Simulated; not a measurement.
# Charge state +1 of S_O in MgO (Fm-3m)

Aim: the structure, spin and electronic states of S_O in MgO (Fm-3m) with charge +1. The model is a cell of 54 host atoms with 1 O taken out and 1 S put in.

Calculated with an electronic-structure code; plane-wave PAW DFT, r2SCAN; relaxation and single points of a defect supercell at fixed charge in a uniform background.

## (1) Starting point

The cell holds 54 atoms: 27 Mg, 26 O and 1 S. Cell: a = 8.925 Å, b = 8.925 Å, c = 8.925 Å, α = 60.0°, β = 60.0°, γ = 60.0°. It derives from MgO (space group Fm-3m). Nearest the centre at fractional (0.500, 0.500, 0.500): S28 at 0.00 Å, Mg51 at 2.10 Å, Mg47 at 2.10 Å, Mg35 at 2.10 Å, Mg45 at 2.10 Å, Mg29 at 2.10 Å, Mg33 at 2.10 Å, O30 at 2.98 Å. The cell carries charge +1.

Known beforehand: the electronic dielectric constant, 3.24, and the static one, 10.37, from a response run on this crystal (DFPT, PBEsol) at that run's own cell.

The cell's shortest repeat is 8.9 Å.

The run is spin-polarised, with the moment locked to 1 μB.

## (2) Geometry, r2SCAN

Random displacements of about 0.05 Å break the site symmetry at the start, so that the relaxation can reach a distorted minimum if there is one. Forces are taken at one point at (¼, ¼, ¼). The cell holds 1 electron fewer than the neutral one, with a uniform background that keeps it neutral on the whole. The electron count is odd, so at least one spin is unpaired; this run locks the moment at 1 μB.

The input, qp1_M1.relax/input.yaml:

```yaml
crystal:
  lattice:
    - [0.0, 6.31124291, 6.31124291]
    - [6.31124291, 0.0, 6.31124291]
    - [6.31124291, 6.31124291, 0.0]
  atoms:
    - { symbol: Mg, position: [0.0, 0.0, 0.0] }
    - { symbol: O, position: [0.16666667, 0.16666667, 0.16666667] }
    - { symbol: Mg, position: [0.0, 0.0, 0.33333333] }
    - { symbol: O, position: [0.16666667, 0.16666667, 0.5] }
    - { symbol: Mg, position: [0.0, 0.0, 0.66666667] }
    - { symbol: O, position: [0.16666667, 0.16666667, 0.83333333] }
    - { symbol: Mg, position: [0.0, 0.33333333, 0.0] }
    - { symbol: O, position: [0.16666667, 0.5, 0.16666667] }
    - { symbol: Mg, position: [0.0, 0.33333333, 0.33333333] }
    - { symbol: O, position: [0.16666667, 0.5, 0.5] }
    - { symbol: Mg, position: [0.0, 0.33333333, 0.66666667] }
    - { symbol: O, position: [0.16666667, 0.5, 0.83333333] }
    - { symbol: Mg, position: [0.0, 0.66666667, 0.0] }
    - { symbol: O, position: [0.16666667, 0.83333333, 0.16666667] }
    - { symbol: Mg, position: [0.0, 0.66666667, 0.33333333] }
    - { symbol: O, position: [0.16666667, 0.83333333, 0.5] }
    - { symbol: Mg, position: [0.0, 0.66666667, 0.66666667] }
    - { symbol: O, position: [0.16666667, 0.83333333, 0.83333333] }
    - { symbol: Mg, position: [0.33333333, 0.0, 0.0] }
    - { symbol: O, position: [0.5, 0.16666667, 0.16666667] }
    - { symbol: Mg, position: [0.33333333, 0.0, 0.33333333] }
    - { symbol: O, position: [0.5, 0.16666667, 0.5] }
    - { symbol: Mg, position: [0.33333333, 0.0, 0.66666667] }
    - { symbol: O, position: [0.5, 0.16666667, 0.83333333] }
    - { symbol: Mg, position: [0.33333333, 0.33333333, 0.0] }
    - { symbol: O, position: [0.5, 0.5, 0.16666667] }
    - { symbol: Mg, position: [0.33333333, 0.33333333, 0.33333333] }
    - { symbol: S, position: [0.5, 0.5, 0.5] }
    - { symbol: Mg, position: [0.33333333, 0.33333333, 0.66666667] }
    - { symbol: O, position: [0.5, 0.5, 0.83333333] }
    - { symbol: Mg, position: [0.33333333, 0.66666667, 0.0] }
    - { symbol: O, position: [0.5, 0.83333333, 0.16666667] }
    - { symbol: Mg, position: [0.33333333, 0.66666667, 0.33333333] }
    - { symbol: O, position: [0.5, 0.83333333, 0.5] }
    - { symbol: Mg, position: [0.33333333, 0.66666667, 0.66666667] }
    - { symbol: O, position: [0.5, 0.83333333, 0.83333333] }
    - { symbol: Mg, position: [0.66666667, 0.0, 0.0] }
    - { symbol: O, position: [0.83333333, 0.16666667, 0.16666667] }
    - { symbol: Mg, position: [0.66666667, 0.0, 0.33333333] }
    - { symbol: O, position: [0.83333333, 0.16666667, 0.5] }
    - { symbol: Mg, position: [0.66666667, 0.0, 0.66666667] }
    - { symbol: O, position: [0.83333333, 0.16666667, 0.83333333] }
    - { symbol: Mg, position: [0.66666667, 0.33333333, 0.0] }
    - { symbol: O, position: [0.83333333, 0.5, 0.16666667] }
    - { symbol: Mg, position: [0.66666667, 0.33333333, 0.33333333] }
    - { symbol: O, position: [0.83333333, 0.5, 0.5] }
    - { symbol: Mg, position: [0.66666667, 0.33333333, 0.66666667] }
    - { symbol: O, position: [0.83333333, 0.5, 0.83333333] }
    - { symbol: Mg, position: [0.66666667, 0.66666667, 0.0] }
    - { symbol: O, position: [0.83333333, 0.83333333, 0.16666667] }
    - { symbol: Mg, position: [0.66666667, 0.66666667, 0.33333333] }
    - { symbol: O, position: [0.83333333, 0.83333333, 0.5] }
    - { symbol: Mg, position: [0.66666667, 0.66666667, 0.66666667] }
    - { symbol: O, position: [0.83333333, 0.83333333, 0.83333333] }
  host:
    repeats: [3, 3, 3]
    atoms:
      - { symbol: Mg, position: [0.0, 0.0, 0.0] }
      - { symbol: O, position: [0.5, 0.5, 0.5] }
total_charge: 1
basis:
  ecutwfc: 500
  xc_grid: 2
hamiltonian:
  xc: r2scan
  pseudopotentials: { kind: paw, paw: { folder: soft_1 } }
kpoints:
  mp_grid: { grid: [1, 1, 1], shift: [0.25, 0.25, 0.25] }
magnetization:
  spin_polarized: true
  initial_magnetization: 1
  spin_locking: { lock_magnetization: hard }
scf:
  occupations: { method: fixed }
  max_iter: 80
output:
  forces: true
  charged_corrections:
    epsilon: 3.24
    static_epsilon: 10.37
    defect_position: [0.5, 0.5, 0.5]
relax:
  f_tol: 0.02
  max_steps: 80
  random_displacement: { amplitude: 0.05, seed: 5596 }
checkpoint:
  write: "../qp1_M1.relax.run"
  compress: false
  write_wavefunctions: true
  write_every: 100000
```

Started as:

```
> dft run input.yaml --threads 4 --pin off --max-ram 7536MiB --backend cpu --events-out ev --progress --plain --runs-dir out
```

Numbers of over 12 decimals in the logs are rounded to 6 here.

Log:

```text
[... repeated set-up lines and file paths are left out, and long positions are rounded to six places ...]
Warning: This run holds its total moment fixed (magnetization.spin_locking.lock_magnetization: hard) and mixes its density by anderson or broyden (scf.mixing.algorithm, typed or taken by auto). [...]
Engine: dft, aarch64-unknown-linux-gnu
Pseudopotentials: kind: paw
Pseudopotential: Mg, paw, valence charge 10, recommended cutoff 500 eV (meta_gga), soft_1/Mg.paw
Pseudopotential: O, paw, valence charge 6, recommended cutoff 500 eV (meta_gga), soft_1/O.paw
Pseudopotential: S, paw, valence charge 6, recommended cutoff 500 eV (meta_gga), soft_1/S.paw
Functional definition: r2SCAN
  parameter k0 = 0.174
  parameter k1 = 0.065
  parameter a1 = 4.9479
  exchange = r2scan_x(k0 = k0, k1 = k1, a1 = a1)
  correlation = r2scan_c
Crystal: 54 atoms, lattice volume = 502.776 Å³
Basis set: ecut = 500 eV, 12675 PW (Γ), exchange–correlation on 144×144×144 points (8 copies of the dense FFT grid, shifted against one another)
Bands: 270, of which v1, the nominal top of the filled ones, is band 216 counted from 1 (215 counted from 0)
Symmetry: 1 space group operations
k-points: 1
Non-local potential: Mg, projectors of the file, l = 0: 3, l = 1: 2, l = 2: 1
Non-local potential: O, projectors of the file, l = 0: 2, l = 1: 2, l = 2: 1
Non-local potential: S, projectors of the file, l = 0: 2, l = 1: 2, l = 2: 1
PAW form: soft (Blöchl's): semilocal exchange-correlation on the pseudo side does not see the compensation charge
PAW frozen core: Mg, regenerated for the run's functional (the file was generated under x = pbe(κ = 0.804, μ = 0.219515), c = pbe(β = 0.066725))
PAW frozen core: O, regenerated for the run's functional (the file was generated under x = pbe(κ = 0.804, μ = 0.219515), c = pbe(β = 0.066725))
PAW frozen core: S, regenerated for the run's functional (the file was generated under x = pbe(κ = 0.804, μ = 0.219515), c = pbe(β = 0.066725))
PAW one-centre angular grid: Mg, 302 points (default); XC on 224 Gauss nodes
PAW one-centre angular grid: O, 302 points (default); XC on 160 Gauss nodes
PAW one-centre angular grid: S, 302 points (default); XC on 160 Gauss nodes
Initial density: superposition of atomic densities (chi_scale 0.1, normalization cell, long waves kept (reshape's long-wave potential 0.36 eV rms))
Starting moments: Σ|m| = 1 μB on 54 of 54 sites
Initial wavefunctions: pseudopotential atomic-orbital guess
Functional: x = r2scan, c = r2scan; τ floored in thin density (d = 2e-4 eV/Å³)
SCF iter   1: F=—  HF=-67783.178321 eV  |F-HF|=—  |Δ(HF+E_count)|=         —  Δρ=4.46e-2 (↑4.05e-2 ↓4.46e-2)  dr2=2.34e1  dr2_τ=4.47e-1  dr2_m=1.01e-1  M=1.000 μB ∫|m|=1.041 μB  β_m=1.20  ethr=3.10e-3  ⟨swp⟩=6.0  Hψ=1564  notcnv=0  defer=100
preconditioner: auto → Resta (q_TF=auto, 2.659 Å⁻¹)  ε∞=3.1  [insulator: Δε(μ)=0.059 eV  Ē_g=16.737 eV  n_scr=168 (ndim 8)  ℏωp=24.3 eV  f_vac=0.000  ε∞_Penn≈3.1]
spin=Collinear: Resta preconditioning applied to the charge; magnetization (m = ρ↑ − ρ↓) channel mixes plain (no charge-response kernel on spin).
SCF iter   2: F=—  HF=-67787.593258 eV  |F-HF|=—  |Δ(HF+E_count)|=    4.41e0  Δρ=2.98e-2 (↑2.98e-2 ↓2.90e-2)  dr2=1.19e1  dr2_τ=8.51e-2  dr2_m=3.58e-3  M=1.000 μB ∫|m|=1.166 μB  β_m=1.20  ethr=3.10e-3  ⟨swp⟩=3.5  Hψ=1018  notcnv=0  defer=101  κ⁻¹=1.0e0(r=1)
SCF iter   3: F=—  HF=-67790.865267 eV  |F-HF|=—  |Δ(HF+E_count)|=    3.27e0  Δρ=1.02e-2 (↑8.84e-3 ↓1.02e-2)  dr2=1.39e0  dr2_τ=2.27e-2  dr2_m=1.23e-2  M=1.000 μB ∫|m|=1.214 μB  β_m=1.20  ethr=2.77e-3  ⟨swp⟩=2.5  Hψ=967  notcnv=0  defer=103  κ⁻¹=7.3e-2(r=2)
SCF iter   4: F=—  HF=-67791.764817 eV  |F-HF|=—  |Δ(HF+E_count)|=   9.00e-1  Δρ=4.91e-3 (↑4.75e-3 ↓4.91e-3)  dr2=2.68e-1  dr2_τ=5.83e-3  dr2_m=5.30e-3  M=1.000 μB ∫|m|=1.195 μB  β_m=1.20  ethr=3.23e-4  ⟨swp⟩=2.5  Hψ=746  notcnv=0  defer=105  κ⁻¹=2.6e-2(r=3)
SCF iter   5: F=—  HF=-67791.920369 eV  |F-HF|=—  |Δ(HF+E_count)|=   1.56e-1  Δρ=3.10e-3 (↑3.00e-3 ↓3.10e-3)  dr2=9.22e-2  dr2_τ=1.75e-3  dr2_m=1.32e-3  M=1.000 μB ∫|m|=1.190 μB  β_m=1.20  ethr=6.21e-5  ⟨swp⟩=2.5  Hψ=744  notcnv=0  defer=105  κ⁻¹=4.4e-3(r=4)
SCF iter   6: F=—  HF=-67791.958763 eV  |F-HF|=—  |Δ(HF+E_count)|=   3.84e-2  Δρ=1.78e-3 (↑1.53e-3 ↓1.78e-3)  dr2=2.52e-2  dr2_τ=4.96e-4  dr2_m=9.99e-4  M=1.000 μB ∫|m|=1.187 μB  β_m=1.20  ethr=2.14e-5  ⟨swp⟩=2.0  Hψ=625  notcnv=0  defer=105  κ⁻¹=2.3e-3(r=5)
SCF iter   7: F=—  HF=-67791.972693 eV  |F-HF|=—  |Δ(HF+E_count)|=   1.39e-2  Δρ=6.89e-4 (↑5.74e-4 ↓6.89e-4)  dr2=4.11e-3  dr2_τ=7.95e-5  dr2_m=1.49e-4  M=1.000 μB ∫|m|=1.186 μB  β_m=1.20  ethr=5.86e-6  ⟨swp⟩=2.5  Hψ=878  notcnv=0  defer=105  κ⁻¹=4.0e-4(r=6)
SCF iter   8: F=—  HF=-67791.975575 eV  |F-HF|=—  |Δ(HF+E_count)|=   2.88e-3  Δρ=3.74e-4 (↑3.57e-4 ↓3.74e-4)  dr2=1.02e-3  dr2_τ=2.90e-5  dr2_m=3.78e-5  M=1.000 μB ∫|m|=1.185 μB  β_m=1.20  ethr=9.55e-7  ⟨swp⟩=2.5  Hψ=751  notcnv=0  defer=105  κ⁻¹=1.1e-4(r=7)
SCF iter   9: F=—  HF=-67791.976334 eV  |F-HF|=—  |Δ(HF+E_count)|=   7.58e-4  Δρ=2.26e-4 (↑2.04e-4 ↓2.26e-4)  dr2=3.79e-4  dr2_τ=9.34e-6  dr2_m=4.52e-6  M=1.000 μB ∫|m|=1.185 μB  β_m=1.20  ethr=2.37e-7  ⟨swp⟩=2.5  Hψ=831  notcnv=0  defer=105  κ⁻¹=1.7e-5(r=8)
SCF iter  10: F=—  HF=-67791.976744 eV  |F-HF|=—  |Δ(HF+E_count)|=   4.10e-4  Δρ=1.23e-4 (↑9.44e-5 ↓1.23e-4)  dr2=1.07e-4  dr2_τ=2.49e-6  dr2_m=4.37e-6  M=1.000 μB ∫|m|=1.184 μB  β_m=1.20  ethr=8.79e-8  ⟨swp⟩=2.0  Hψ=873  notcnv=0  defer=105  κ⁻¹=8.0e-6(r=8)
SCF iter  11: F=—  HF=-67791.976822 eV  |F-HF|=—  |Δ(HF+E_count)|=   7.81e-5  Δρ=5.61e-5 (↑4.33e-5 ↓5.61e-5)  dr2=2.50e-5  dr2_τ=3.64e-7  dr2_m=1.11e-6  M=1.000 μB ∫|m|=1.184 μB  β_m=1.20  ethr=2.49e-8  ⟨swp⟩=2.0  Hψ=873  notcnv=0  defer=105  κ⁻¹=3.5e-5(r=8)
SCF iter  12: F=—  HF=-67791.976827 eV  |F-HF|=—  |Δ(HF+E_count)|=   4.79e-6  Δρ=3.00e-5 (↑2.10e-5 ↓3.00e-5)  dr2=6.66e-6  dr2_τ=1.40e-7  dr2_m=3.60e-7  M=1.000 μB ∫|m|=1.184 μB  β_m=1.20  ethr=2.32e-9  ⟨swp⟩=4.0  Hψ=1432  notcnv=0  κ⁻¹=2.9e-5(r=8)
SCF iter  13: F=—  HF=-67791.976826 eV  |F-HF|=—  |Δ(HF+E_count)|=   9.24e-7  Δρ=1.75e-5 (↑1.51e-5 ↓1.75e-5)  dr2=2.25e-6  dr2_τ=7.26e-8  dr2_m=5.70e-8  M=1.000 μB ∫|m|=1.184 μB  β_m=1.20  ethr=1.54e-9  ⟨swp⟩=3.0  Hψ=1192  notcnv=0  κ⁻¹=2.3e-5(r=8)
SCF iter  14: F=-67791.976830 eV  HF=-67791.976828 eV  |F-HF|=1.58e-6  |Δ(HF+E_count)|=   2.42e-6  Δρ=1.15e-5 (↑9.91e-6 ↓1.15e-5)  dr2=1.09e-6  dr2_τ=3.55e-8  dr2_m=2.07e-8  M=1.000 μB ∫|m|=1.184 μB  ethr=5.21e-10  ⟨swp⟩=2.5  Hψ=983  notcnv=0
SCF 1 converged in 14 iterations: F = -67791.976830 eV  dr2 = 1.09e-6
[...]
SCF iter   5: F=—  HF=-67796.157301 eV  |F-HF|=—  |Δ(HF+E_count)|=   5.18e-6  Δρ=3.31e-5 (↑1.92e-5 ↓3.31e-5)  dr2=1.14e-5  dr2_τ=7.25e-8  dr2_m=4.48e-7  M=1.000 μB ∫|m|=1.166 μB  β_m=1.20  ethr=3.75e-9  ⟨swp⟩=2.0  Hψ=633  notcnv=0  defer=95  κ⁻¹=2.5e-3(r=4)
SCF iter   6: F=—  HF=-67796.157302 eV  |F-HF|=—  |Δ(HF+E_count)|=   4.85e-7  Δρ=1.54e-5 (↑1.54e-5 ↓1.49e-5)  dr2=3.78e-6  dr2_τ=2.12e-8  dr2_m=3.30e-8  M=1.000 μB ∫|m|=1.166 μB  β_m=1.20  ethr=2.65e-9  ⟨swp⟩=2.5  Hψ=633  notcnv=0  defer=95  κ⁻¹=1.2e-3(r=5)
SCF iter   7: F=—  HF=-67796.157302 eV  |F-HF|=—  |Δ(HF+E_count)|=   5.68e-7  Δρ=1.79e-5 (↑7.37e-6 ↓1.79e-5)  dr2=1.56e-6  dr2_τ=3.88e-8  dr2_m=4.46e-7  M=1.000 μB ∫|m|=1.166 μB  β_m=1.20  ethr=8.77e-10  ⟨swp⟩=2.0  Hψ=742  notcnv=0  defer=95  κ⁻¹=8.3e-4(r=6)
SCF iter   8: F=—  HF=-67796.157303 eV  |F-HF|=—  |Δ(HF+E_count)|=   5.44e-7  Δρ=8.59e-6 (↑3.71e-6 ↓8.59e-6)  dr2=4.58e-7  dr2_τ=7.42e-9  dr2_m=6.71e-8  M=1.000 μB ∫|m|=1.166 μB  β_m=1.20  ethr=3.62e-10  ⟨swp⟩=3.0  Hψ=636  notcnv=0  defer=95  κ⁻¹=3.5e-4(r=7)
SCF iter   9: F=—  HF=-67796.157303 eV  |F-HF|=—  |Δ(HF+E_count)|=   7.01e-8  Δρ=3.28e-6 (↑3.28e-6 ↓3.08e-6)  dr2=8.99e-8  dr2_τ=1.41e-9  dr2_m=1.56e-9  M=1.000 μB ∫|m|=1.166 μB  β_m=1.20  ethr=2.32e-11  ⟨swp⟩=2.0  Hψ=1587  notcnv=0  κ⁻¹=7.0e-5(r=8)
SCF iter  10: F=—  HF=-67796.157303 eV  |F-HF|=—  |Δ(HF+E_count)|=   4.20e-8  Δρ=1.59e-6 (↑1.18e-6 ↓1.59e-6)  dr2=2.14e-8  dr2_τ=3.49e-10  dr2_m=9.44e-10  M=1.000 μB ∫|m|=1.166 μB  β_m=1.20  ethr=2.09e-11  ⟨swp⟩=4.0  Hψ=1350  notcnv=0  κ⁻¹=7.3e-5(r=8)
SCF iter  11: F=-67796.157303 eV  HF=-67796.157303 eV  |F-HF|=1.15e-9  |Δ(HF+E_count)|=   4.19e-9  Δρ=7.13e-7 (↑6.97e-7 ↓7.13e-7)  dr2=5.62e-9  dr2_τ=1.08e-10  dr2_m=1.94e-10  M=1.000 μB ∫|m|=1.166 μB  ethr=4.96e-12  ⟨swp⟩=3.0  Hψ=1142  notcnv=0
SCF 6 converged in 11 iterations: F = -67796.157303 eV  dr2 = 5.62e-9
relax step   6: F+E_penalty+E_count = -67796.15730299 eV  Δ(F+E_penalty+E_count) = -5.823e-4 eV  max|allowed force component| = 1.220e-2 eV/Å  Δτ_max = 0.0035 Å  (11 SCF iters, accepted)
NSCF: frozen V_eff on 1 k-points
the band table was solved once a step of the walk had ended and its energy, with any forces and stress, was formed, with the checks that follow a solve (2260 applications of the Hamiltonian). They found nothing against the state; [...]
iter 1 solved again at ethr=1.30e-12 eV; its pass at ethr=3.10e-3 eV (dr2=5.60e-9 eV) is discarded
SCF iter   1: F=—  HF=-67796.157303 eV  |F-HF|=—  |Δ(HF+E_count)|=         —  Δρ=7.13e-7 (↑6.97e-7 ↓7.13e-7)  dr2=5.62e-9  dr2_τ=1.08e-10  dr2_m=1.93e-10  M=1.000 μB ∫|m|=1.166 μB  β_m=1.20  ethr=1.30e-12  ⟨swp⟩=2.0  Hψ=1785  notcnv=0
SCF iter   2: F=-67796.157303 eV  HF=-67796.157303 eV  |F-HF|=6.26e-10  |Δ(HF+E_count)|=   1.28e-9  Δρ=6.26e-7 (↑4.83e-7 ↓6.26e-7)  dr2=3.66e-9  dr2_τ=5.97e-11  dr2_m=1.26e-10  M=1.000 μB ∫|m|=1.166 μB  ethr=1.30e-12  ⟨swp⟩=3.0  Hψ=981  notcnv=0
SCF 7 converged in 2 iterations: F = -67796.157303 eV  dr2 = 3.66e-9
NSCF: frozen V_eff on 1 k-points
the band table was solved once a step of the walk had ended and its energy, with any forces and stress, was formed, with the checks that follow a solve (1595 applications of the Hamiltonian). They found nothing against the state; [...]
SCF converged after 2 iterations
Stability not checked: this state was not tested for a lower state beside it, because the mixer in use, unlike msr1, does not test its closes by its own steps (another_mixer; see scf.mixing.algorithm and scf.lower_state_search)
Magnetization: 1.0000 μB (216.0000 up, 215.0000 down)
Absolute magnetization: 1.1636 μB (∫|ρ↑−ρ↓|, with the PAW one-centre terms)
Spin contamination: 0.0033 ħ² per cell (⟨S²⟩ above its minimum at these occupations)
Per-site moments (μB) at R_I (Å): [(-2.9223297751385103e-5, 0.851348), (0.00676206, 0.861060), (-7.317882035659195e-5, 0.861015), [... 51 left out ...]
Free energy (F): -67796.157303 eV
Harris-Foulkes:  -67796.157303 eV  (|F-HF|=6.26e-10)
Internal energy: -67796.157303 eV  (E = F + TS)
E sigma→0 (E₀):  -67796.157303 eV
Fermi energy:    8.266049 (↑ 8.136529, ↓ 8.266049) eV
--- Per-component energies (eV) ---
  E_band       = -8332.032057
  E_kinetic    = 6543.506878
  E_local      = -45695.275006  (includes V_loc(G=0)·N_el)
  E_nonlocal   = 6643.121683
  E_hartree    = 15249.540343
  E_xc         = -2674.344470
  E_vxc        = -3819.633296  (∫ρ·V_xc dr)
  E_paw        = -13118.952734  (= ΣΔE_a)
  E_vpaw       = -2744.680325  (= ΣTr[D̂ρ^β])
  E_aug_tail   = 0.007033  (compensation charges beyond the density's cutoff)
  E_vtau       = 241.840001  (kinetic-family band-sum trace: ∫τ·v_τ [+ j·A + Jᵃ·Aᵃ] dr)
  E_ewald      = -34742.113177
  E_core_change = -1.647854  (= ΣΔE_core)
  E_smearing   = -0.000000  (= −TS)
  E_closure    = -0.000000  (closes the sum)
  E_deformation_potential = 18.602385  (in the stress; not in F)
  Σ components = -67796.157303   (vs F -67796.157303, Δ=0.00e0)
--- Forces (eV/Å), atoms counted from 1 ---
  atom   1  Mg     0.00096479     0.00014914    -0.00047319
  atom   2  O      0.00003854     0.00199684     0.00269706
  [... 9 atoms left out ...]
  atom  12  O      0.00152788    -0.00437066     0.00209337
  [... 15 atoms left out ...]
  atom  28  S      0.00137554     0.00491203     0.00256933
  atom  29  Mg    -0.00363523    -0.00082899    -0.00308849
  atom  30  O     -0.00376131    -0.00378165    -0.00111599
  [... 1 atom left out ...]
  atom  32  O      0.00297572     0.00455351    -0.00319327
  atom  33  Mg    -0.00338222     0.00089003     0.00216185
  [... 1 atom left out ...]
  atom  35  Mg    -0.00280553     0.00508443    -0.00104781
  [... 9 atoms left out ...]
  atom  45  Mg     0.00256811    -0.00736692     0.00250361
  [... 1 atom left out ...]
  atom  47  Mg     0.00608051    -0.00194193     0.00055800
  [... 3 atoms left out ...]
  atom  51  Mg     0.00291006     0.00155036     0.00112475
  [... 3 atoms left out ...]
  max |Σ_I F_I| component: 2.89e-2 eV/Å
--- Charged-cell corrections in eV (Makov–Payne, q = +1.000 e, ε = 10.370) ---
  F (periodic)     = -67796.157303  (uncorrected; the corrections below are reported, never added to it)
  E_corr1          = +0.252188  (monopole, q²α_M/2εL)
  F Makov-Payne    = -67795.905115  (F + E_corr1; no measured alignment; for a localised charge, not one spread in a band: unchecked)
  no potential alignment in this run, which stands beside a crystal: run the host's input off dft write-host-input, and read the two finished runs by dft place-levels (neither reads a slab, a wire or a sheet, whose cell leaves a vacuum)
--- Band table (eV) ---
  k-point 0 ↑: bands = ["-67.1081", "-67.1079", "-67.0805", "-67.0797", [... 262 left out ...] "21.4485", "21.4799", "21.5029", "21.6293"]
  k-point 0 ↓: bands = ["-67.1075", "-67.1073", "-67.0803", "-67.0795", [... 262 left out ...] "21.4618", "21.4918", "21.5105", "21.6520"]
--- Relaxed structure (6 steps of the walk, 6 accepted, 0 SCFs on fresh bases) ---
  F+E_penalty+E_count = -67796.15730299 eV   max|allowed force component| = 1.220e-2 eV/Å
  atoms:
    - { symbol: Mg, position: [0.000179, 0.000327, 0.000468] }
    - { symbol: O, position: [0.165083, 0.166086, 0.168396] }
    [... 9 atoms left out ...]
    - { symbol: O, position: [0.164799, 0.500412, 0.836653] }
    [... 15 atoms left out ...]
    - { symbol: S, position: [0.500117, 0.500347, 0.500444] }
    - { symbol: Mg, position: [0.320364, 0.318036, 0.681002] }
    - { symbol: O, position: [0.500043, 0.500450, 0.838412] }
    [... 1 atom left out ...]
    - { symbol: O, position: [0.500085, 0.836861, 0.163380] }
    - { symbol: Mg, position: [0.322028, 0.679220, 0.314566] }
    [... 1 atom left out ...]
    - { symbol: Mg, position: [0.322160, 0.680075, 0.685409] }
    [... 9 atoms left out ...]
    - { symbol: Mg, position: [0.678196, 0.320511, 0.315595] }
    [... 1 atom left out ...]
    - { symbol: Mg, position: [0.678294, 0.321385, 0.686346] }
    [... 3 atoms left out ...]
    - { symbol: Mg, position: [0.679952, 0.682619, 0.319951] }
    [... 3 atoms left out ...]
```

Elapsed: 4.2 min, on 4 threads of Arm Neoverse V1, shared host; peak memory 2.4 GiB; 17 min of CPU time.

The steps of the relaxation:

```tsv
step	energy less that of the first step (eV)	largest force component (eV/Å)
1	0.0000	6.7216
2	-3.4634	1.6987
3	-4.1345	0.3407
4	-4.1743	0.0996
5	-4.1799	0.0291
6	-4.1805	0.0122
```

The atoms that moved most (Å, from the sites as typed, ahead of the random displacement, the mean shift of all atoms taken out):

```tsv
atom	dx	dy	dz	length
Mg35	0.198	0.044	0.011	0.203
Mg45	-0.198	-0.043	-0.011	0.203
Mg33	-0.044	-0.194	0.005	0.199
Mg47	0.044	0.194	-0.005	0.198
Mg51	0.011	-0.005	0.181	0.182
Mg29	-0.011	0.005	-0.181	0.182
O26	-0.030	-0.028	0.000	0.041
O30	0.030	0.028	0.000	0.041
```

The largest force component ends at 0.0122 eV/Å, within the tolerance of 0.02 eV/Å. The energy fell by 4.18 eV, counted from the randomly displaced start.

Neighbours of S28 at the end:

```tsv
atom	distance (Å)
Mg29	2.285
Mg51	2.285
Mg33	2.298
Mg47	2.298
Mg45	2.302
Mg35	2.302
O16	2.970
O40	2.970
O12	2.997
O44	2.997
O10	2.997
O46	2.998
O22	3.004
O34	3.005
O32	3.006
O24	3.006
```

(Continued in part 2 of 2.)

[Logs are printed without paths, hosts, clocks, repeated set-up lines and the standing remarks that a program may print on its own settings, such as how far it seeks lower states.]

[Hosts, paths, dates, database ids (printed as entryN), source tags and the programs' standing remarks are cut or masked in the printed files.]

[A defect's name tells the site on which it was built; relaxed atoms can leave that site.]

[For some hosts the program warned that the k-mesh of the response run may be too coarse for force constants and the static dielectric constant; such warnings are not shown here.]
